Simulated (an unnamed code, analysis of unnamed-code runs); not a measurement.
## Pd adatom (on top) on monolayer SnS2

Question: how strongly does the Pd adatom (on top) bind to monolayer SnS2, in which spin state, and does it put states into the gap? Model: a cell of 27 host atoms with 1 Pd put in, with vacuum above and below.

Program: the unnamed code. Level of theory: plane-wave PAW DFT, LDA and PBEsol; supercells relaxed in a periodic cell with vacuum, the primitive cell and the final single points with the Coulomb interaction cut along the normal. Results are calculated unless marked as measured.

### Step 1. Set-up

The cell holds 28 atoms: 9 Sn, 18 S and 1 Pd. Its edges and angles: a = 10.851 Å, b = 10.851 Å, c = 38.000 Å, α = 90.0°, β = 90.0°, γ = 120.0°. It derives from SnS2 (SnS2 monolayer (from P6_3mc)), repeated 3×3×1. Vacuum lies along c. Nearest the centre at fractional (0.556, 0.444, 0.602): Pd28 at 0.00 Å, S15 at 2.39 Å, S24 at 4.34 Å, S12 at 4.34 Å, S27 at 4.34 Å, S3 at 4.34 Å, S18 at 4.34 Å, S6 at 4.34 Å.

Coordinates:

```xyz
28
Lattice="10.8513 0.0000 0.0000 -5.4256 9.3975 0.0000 0.0000 0.0000 38.0000" Properties=species:S:1:pos:R:3
Sn    1.8085    3.1325   19.0000
S     0.0000    2.0883   17.5321
S     1.8085    1.0442   20.4679
Sn    0.0000    6.2650   19.0000
S    -1.8085    5.2208   17.5321
S     0.0000    4.1767   20.4679
Sn   -1.8085    9.3975   19.0000
S    -3.6171    8.3533   17.5321
S    -1.8085    7.3092   20.4679
Sn    5.4256    3.1325   19.0000
S     3.6171    2.0883   17.5321
S     5.4256    1.0442   20.4679
Sn    3.6171    6.2650   19.0000
S     1.8086    5.2208   17.5321
S     3.6171    4.1767   20.4679
Sn    1.8086    9.3975   19.0000
S     0.0000    8.3533   17.5321
S     1.8086    7.3092   20.4679
Sn    9.0427    3.1325   19.0000
S     7.2342    2.0883   17.5321
S     9.0427    1.0442   20.4679
Sn    7.2342    6.2650   19.0000
S     5.4256    5.2208   17.5321
S     7.2342    4.1767   20.4679
Sn    5.4256    9.3975   19.0000
S     3.6171    8.3533   17.5321
S     5.4256    7.3092   20.4679
Pd    3.6171    4.1767   22.8610
```

The cell's shortest repeat is 10.9 Å.

### Step 2. The perfect sheet

One layer is cut from the bulk crystal and relaxed, atoms and in-plane cell, with the Coulomb interaction cut along the normal so that the layer doesn't feel its images.

Contents of cell/input.yaml:

```yaml
crystal:
  lattice:
    - [3.675847, 0.0, 0.0]
    - [-1.837923, 3.183377, 0.0]
    - [0.0, 0.0, 26.922064]
  atoms:
    - { symbol: Sn, position: [1.0, 1.0, 0.4999935] }
    - { symbol: S, position: [0.3333333, 0.6666667, 0.4457311] }
    - { symbol: S, position: [0.6666667, 0.3333333, 0.5542689] }
  periodic: [true, true, false]
basis:
  ecutwfc: 420
  xc_grid: 2
hamiltonian:
  xc: lda
kpoints:
  mp_grid: { grid: [10, 10, 1] }
scf:
  occupations: { method: fermi_dirac, width: 0.02 }
  max_iter: 100
relax:
  f_tol: 0.005
  max_steps: 60
  cell: {}
output:
  forces: true
checkpoint:
  write: "../cell.run"
  compress: false
  write_wavefunctions: false
  write_every: 100000
```

On the command line:

```sh
$ dft run input.yaml --threads 4 --pin off --max-ram 10362MiB --backend cpu --events-out ev --progress --plain --runs-dir out
```

Numbers of over 12 decimals in the logs are rounded to 6 here.

The program printed:

```text
[... repeated set-up lines and file paths are left out, and long positions are rounded to six places ...]
Warning: crystal.periodic: the lattice vector that does not repeat stood 0.000° off the slab's normal, 26.922 Å along it as the deck builds it. [...]
Warning: the atoms were moved onto the symmetric positions of the space group found under crystal.symmetry.tolerance 1.0e-5 (fractional; [...]
crystal.periodic: the lattice vector that does not repeat stood 0.000° off the slab's normal, 26.922 Å along it as the deck builds it. [...]
Engine: dft, x86_64-unknown-linux-gnu
Pseudopotentials: kind: paw
Pseudopotential: Sn, paw, valence charge 14, recommended cutoff 420 eV (normal), Sn.paw
Pseudopotential: S, paw, valence charge 6, recommended cutoff 420 eV (normal), S.paw
Functional definition: SPW92
  exchange = slater_x
  correlation = pw_c
Crystal: 3 atoms, lattice volume = 346.884 Å³
Basis set: ecut = 420 eV, 6759 PW (Γ), exchange–correlation on 50×50×400 points (8 copies of the dense FFT grid, shifted against one another)
Bands: 17, of which v1, the nominal top of the filled ones, is band 13 counted from 1 (12 counted from 0)
Symmetry: 12 space group operations
Space group: P-3m1 (ITA 164), of the structure as read, at distance tolerance 7.0e-5 Å
k-points: 14 of 100
Non-local potential: Sn, projectors of the file, l = 0: 2, l = 1: 2, l = 2: 2, l = 3: 2
Non-local potential: S, projectors of the file, l = 0: 2, l = 1: 2, l = 2: 2
PAW form: soft (Blöchl's): semilocal exchange-correlation on the pseudo side does not see the compensation charge
PAW frozen core: Sn, regenerated for the run's functional, and the local potential with it (the file was generated under x = pbe(κ = 0.804, μ = 0.219515), c = pbe(β = 0.066725))
PAW frozen core: S, regenerated for the run's functional, and the local potential with it (the file was generated under x = pbe(κ = 0.804, μ = 0.219515), c = pbe(β = 0.066725))
PAW one-centre angular grid: Sn, 590 points (default); XC on 64 Gauss nodes
PAW one-centre angular grid: S, 110 points (default); XC on 64 Gauss nodes
Initial density: superposition of atomic densities (neutral atoms: chi_scale 0, normalization atom), corrected by the library's trained network
Initial wavefunctions: pseudopotential atomic-orbital guess
Functional: x = slater, c = lda
SCF iter   1: F=—  HF=-7619.671017 eV  |F-HF|=—  |Δ(HF+E_count)|=         —  Δρ=3.51e-3  dr2=4.35e-2  ethr=1.77e-3  ⟨swp⟩=16.9  Hψ=2483  notcnv=0
preconditioner: auto → none  [insulator: Δε(μ)=1.416 eV  Ē_g=15.824 eV  σ=0.020 eV  W_gap=1.00  n_scr=16 (ndim 8)  ℏωp=10.2 eV  f_vac=0.772  D(μ)=0.00/eV (n_scr^D=0)  ε∞_Penn≈1.4]
[...]
relax step   1: F+E_penalty+E_count = -7619.65729672 eV  Δ(F+E_penalty+E_count) = +0.000e0 eV  max|allowed force component| = 1.544e-1 eV/Å  Δτ_max = 0.0000 Å  P = -1.725 N/m  Ω = 346.884 Å³  fix = [c, alpha, beta]  reactions: c +0.000 N/m  (7 SCF iters, dr2 threshold 1.00e-7 eV, accepted)
[...]
relax step   2: F+E_penalty+E_count = -7619.67693552 eV  Δ(F+E_penalty+E_count) = -1.964e-2 eV  max|allowed force component| = 4.596e-2 eV/Å  Δτ_max = 0.0006 Å  P = -0.080 N/m  Ω = 337.052 Å³  energy of the carried Pulay correction = +5.520e-4 eV  fix = [c, alpha, beta]  reactions: c -0.000 N/m  (6 SCF iters, dr2 threshold 3.00e-7 eV, accepted)
[...]
relax step   5: F+E_penalty+E_count = -7619.67678339 eV  Δ(F+E_penalty+E_count) = +6.096e-4 eV  max|allowed force component| = 1.233e-3 eV/Å  Δτ_max = 0.0000 Å  P = +0.000 N/m  Ω = 335.885 Å³  fix = [c, alpha, beta]  reactions: c +0.000 N/m  stress off target by 4.34e-4 N/m on what of the cell is left free  SCF on the basis re-selected at this cell (its energy is not comparable with the rows above)  (6 SCF iters)
basis re-selected at this cell: Δ(F+E_penalty+E_count) = +6.096e-4 eV, ΔP = -0.001 N/m vs the last step (what re-selecting the basis moved, of the pressure what is left beyond the Pulay correction that the steps carried, after the strain that the cell walked [...]
SCF converged after 6 iterations
Free energy (F): -7619.676783 eV
Harris-Foulkes:  -7619.676783 eV  (|F-HF|=2.46e-11)
Internal energy: -7619.676783 eV  (E = F + TS)
E sigma→0 (E₀):  -7619.676783 eV
Fermi energy:    -6.149464 eV
--- Per-component energies (eV) ---
  E_band       = -463.887856
  E_kinetic    = 403.254009
  E_local      = -34135.794851  (includes V_loc(G=0)·N_el)
  E_nonlocal   = 33.360226
  E_hartree    = 16941.535089
  E_xc         = -569.613575
  E_vxc        = -272.146818  (∫ρ·V_xc dr)
  E_paw        = -5138.603070  (= ΣΔE_a)
  E_vpaw       = -375.630693  (= ΣTr[D̂ρ^β])
  E_aug_tail   = 0.000002  (compensation charges beyond the density's cutoff)
  E_ewald      = 14845.454093
  E_core_change = 0.731293  (= ΣΔE_core)
  E_smearing   = -0.000000  (= −TS)
  E_closure    = 0.000000  (closes the sum)
  Σ components = -7619.676783   (vs F -7619.676783, Δ=0.00e0)
--- Forces (eV/Å), atoms counted from 1 ---
  atom   1  Sn     0.00000000     0.00000000     0.00000000
  atom   2  S      0.00000000     0.00000000    -0.00123319
  atom   3  S     -0.00000000    -0.00000000     0.00123319
  max |Σ_I F_I| component: 1.85e-17 eV/Å
--- 2D stress c σ (N/m, compression-positive) ---
        0.000434      -0.000000       0.000000
       -0.000000       0.000434      -0.000000
        0.000000      -0.000000       0.000000
  P = ½ c Tr σ = 0.0004 N/m
--- Relaxed structure (4 steps of the walk, 3 accepted, 1 SCFs on fresh bases) ---
  F+E_penalty+E_count = -7619.67678339 eV   max|allowed force component| = 1.233e-3 eV/Å   (the final SCF, on the basis selected at the relaxed cell)
  cell:  # Å, volume = 335.8846 Å³
    - [3.617099, -2.8406150680734477e-7, 0]
    - [-1.808549, 3.132500, 0]
    - [0, 0, 29.644123]
  atoms:
    - { symbol: Sn, position: [1.0, 1.0, 0.454086] }
    - { symbol: S, position: [0.333333, 0.666667, 0.404568] }
    - { symbol: S, position: [0.666667, 0.333333, 0.503603] }
```

Wall time 3.3 s (4 threads of AMD EPYC 9R45, shared host); peak memory 0.63 GiB.

The in-plane vectors went from 3.676 and 3.676 Å, as in the bulk, to 3.617 and 3.617 Å; the layer is 2.94 Å thick between its outer atoms.

### Step 3. Does the sheet stay flat and symmetric?

The defect-free supercell is relaxed from atoms displaced by 0.08 Å at random. A buckling or a charge-density wave of the sheet itself would otherwise be counted to the defect.

Contents of pristine.relax/input.yaml:

```yaml
crystal:
  lattice:
    - [10.851298205, -8.522e-07, 0.0]
    - [-5.4256483645, 9.3975003357, 0.0]
    - [0.0, 0.0, 15.0]
  atoms:
    - { symbol: Sn, position: [0.3333333333, 0.3333333333, 0.5] }
    - { symbol: S, position: [0.1111111111, 0.2222222222, 0.4021399882] }
    - { symbol: S, position: [0.2222222222, 0.1111111111, 0.5978600118] }
    - { symbol: Sn, position: [0.3333333333, 0.6666666667, 0.5] }
[... 17 atom lines left out ...]
    - { symbol: Sn, position: [1.0, 0.6666666667, 0.5] }
    - { symbol: S, position: [0.7777777778, 0.5555555556, 0.4021399882] }
    - { symbol: S, position: [0.8888888889, 0.4444444444, 0.5978600118] }
    - { symbol: Sn, position: [1.0, 1.0, 0.5] }
    - { symbol: S, position: [0.7777777778, 0.8888888889, 0.4021399882] }
    - { symbol: S, position: [0.8888888889, 0.7777777778, 0.5978600118] }
basis:
  ecutwfc: 420
  xc_grid: 2
hamiltonian:
  xc: lda
kpoints:
  mp_grid: { grid: [2, 2, 1] }
scf:
  occupations: { method: fermi_dirac, width: 0.01 }
  max_iter: 100
output:
  forces: true
relax:
  f_tol: 0.015
  max_steps: 100
  random_displacement: { amplitude: 0.08, seed: 5482 }
```

The program printed:

```text
[...]
Crystal: 27 atoms, lattice volume = 1529.626 Å³
Basis set: ecut = 420 eV, 29763 PW (Γ), exchange–correlation on 150×150×216 points (8 copies of the dense FFT grid, shifted against one another)
Bands: 144, of which v1, the nominal top of the filled ones, is band 117 counted from 1 (116 counted from 0)
Symmetry: 1 space group operations
k-points: 4
[...]
SCF iter   1: F=—  HF=-68576.412351 eV  |F-HF|=—  |Δ(HF+E_count)|=         —  Δρ=4.88e-3  dr2=3.66e-1  ethr=1.77e-3  ⟨swp⟩=9.0  Hψ=2812  notcnv=0  defer=33
[...]
SCF iter   8: F=-68576.297809 eV  HF=-68576.297811 eV  |F-HF|=2.08e-6  |Δ(HF+E_count)|=   3.24e-8  Δρ=8.99e-6  dr2=2.96e-6  ethr=2.40e-9  ⟨swp⟩=5.0  Hψ=1976  notcnv=0
SCF 1 converged in 8 iterations: F = -68576.297809 eV  dr2 = 2.96e-6
[...]
- { symbol: Sn, position: [0.332807, 0.667145, 0.500314] }
    - { symbol: S, position: [0.110684, 0.556052, 0.402357] }
    - { symbol: S, position: [0.221646, 0.444831, 0.598044] }
    - { symbol: Sn, position: [0.332812, 1.000480, 0.500099] }
    - { symbol: S, position: [0.110579, 0.889342, 0.402277] }
    - { symbol: S, position: [0.221639, 0.778311, 0.598002] }
    - { symbol: Sn, position: [0.666172, 0.333813, 0.500123] }
    - { symbol: S, position: [0.443944, 0.222749, 0.402308] }
    - { symbol: S, position: [0.554998, 0.111623, 0.597982] }
    - { symbol: Sn, position: [0.666144, 0.667141, 0.500293] }
[...]
- { symbol: Sn, position: [0.666147, 1.000479, 0.500246] }
[...]
- { symbol: Sn, position: [0.999495, 0.333792, 0.500132] }
[...]
- { symbol: Sn, position: [0.999475, 0.667123, 0.500116] }
    - { symbol: S, position: [0.777210, 0.556056, 0.402343] }
    - { symbol: S, position: [0.888387, 0.444912, 0.597951] }
    - { symbol: Sn, position: [0.999478, 1.000471, 0.500105] }
    - { symbol: S, position: [0.777169, 0.889304, 0.402393] }
    - { symbol: S, position: [0.888461, 0.778285, 0.597990] }
[key lines of the parts left out:]
SCF converged after 7 iterations
Free energy (F): -68577.019417 eV
Fermi energy:    -0.939452 eV
```

Wall time 21 s (4 threads); peak memory 4.1 GiB.

At a 2×2×1 Γ-centred mesh the symmetric supercell lies within 3 meV an atom of the primitive cell's dense mesh.

It returns to the energy of the symmetric cell, so the symmetric sheet is kept as the host.

### Step 4. Band edges against the vacuum level

With the interaction cut along the normal, the potential far from the sheet is the zero of energy, so band edges and defect states of different cells share one scale, as long as a cell has no dipole along the normal.

Contents of host/input.yaml:

```yaml
crystal:
  lattice:
    - [3.6170994017, -2.841e-07, 0.0]
    - [-1.8085494548, 3.1325001119, 0.0]
    - [0.0, 0.0, 38.0]
  atoms:
    - { symbol: Sn, position: [1.0, 1.0, 0.5] }
    - { symbol: S, position: [0.3333333333, 0.6666666667, 0.461371048] }
    - { symbol: S, position: [0.6666666667, 0.3333333333, 0.538628952] }
  periodic: [true, true, false]
basis:
  ecutwfc: 420
  xc_grid: 2
hamiltonian:
  xc: lda
kpoints:
  mp_grid: { grid: [6, 6, 1] }
  band_path: { path: [VBM, CBM], npoints: 1 }
scf:
  occupations: { method: fixed }
  max_iter: 100
output:
  forces: true
  eigenvalues: true
  write_potential: true
  volumetric_format: npy
```

The program printed:

```text
[...]
Crystal: 3 atoms, lattice volume = 430.561 Å³
Basis set: ecut = 420 eV, 8299 PW (Γ), exchange–correlation on 50×50×512 points (8 copies of the dense FFT grid, shifted against one another)
Bands: 17, of which v1, the nominal top of the filled ones, is band 13 counted from 1 (12 counted from 0)
Symmetry: 12 space group operations
[...]
k-points: 7 of 36
[...]
SCF iter   1: F=—  HF=-7619.681382 eV  |F-HF|=—  |Δ(HF+E_count)|=         —  Δρ=3.10e-3  dr2=4.03e-2  ethr=1.77e-3  ⟨swp⟩=8.4  Hψ=771  notcnv=0  defer=13
[...]
SCF iter   7: F=-7619.668855 eV  HF=-7619.668855 eV  |F-HF|=9.20e-8  |Δ(HF+E_count)|=   1.03e-7  Δρ=5.19e-6  dr2=7.97e-8  ethr=3.85e-10  ⟨swp⟩=29.3  Hψ=1695  notcnv=0
SCF 1 converged in 7 iterations: F = -7619.668855 eV  dr2 = 7.97e-8
[...]
NSCF: frozen V_eff on 7 k-points
[...]
SCF converged after 7 iterations
Free energy (F): -7619.668855 eV
[...]
Internal energy: -7619.668855 eV  (E = F + TS)
E sigma→0 (E₀):  -7619.668855 eV
Fermi energy:    -6.885758 eV
[...]
--- Forces (eV/Å), atoms counted from 1 ---
  atom   1  Sn    -0.00000000    -0.00000000     0.00000000
  atom   2  S     -0.00000000    -0.00000000     0.00549571
  atom   3  S      0.00000000     0.00000000    -0.00549571
  max |Σ_I F_I| component: 2.78e-17 eV/Å
--- Band table (eV; the first three rows and the last of 7) ---
[...]
[... further k-points left out ...]
```

The job ended after 1.8 s (4 threads; peak memory 0.66 GiB; 5.9 s of CPU time).

The column dr2 measures how far the density is from self-consistency, as an energy; F and HF (Harris–Foulkes) agree once it is small.

The band edges were searched for over the zone, on the density of this mesh. The valence top lies 6.88 eV and the conduction bottom 5.42 eV below the vacuum level: a gap of 1.45 eV.

(Part 1 of 3 ends here.)

[Logs are printed without paths, hosts, clocks, repeated set-up lines and the standing remarks that a program may print on its own settings, such as how far it seeks lower states.]

[Hosts, paths, dates, database ids (printed as entryN), source tags and the programs' standing remarks are cut or masked in the printed files.]

[Maps of the electrostatic potential energy from the unnamed code leave out the sawtooth potential of an applied field or a dipole correction, so their vacuum need not be flat.]
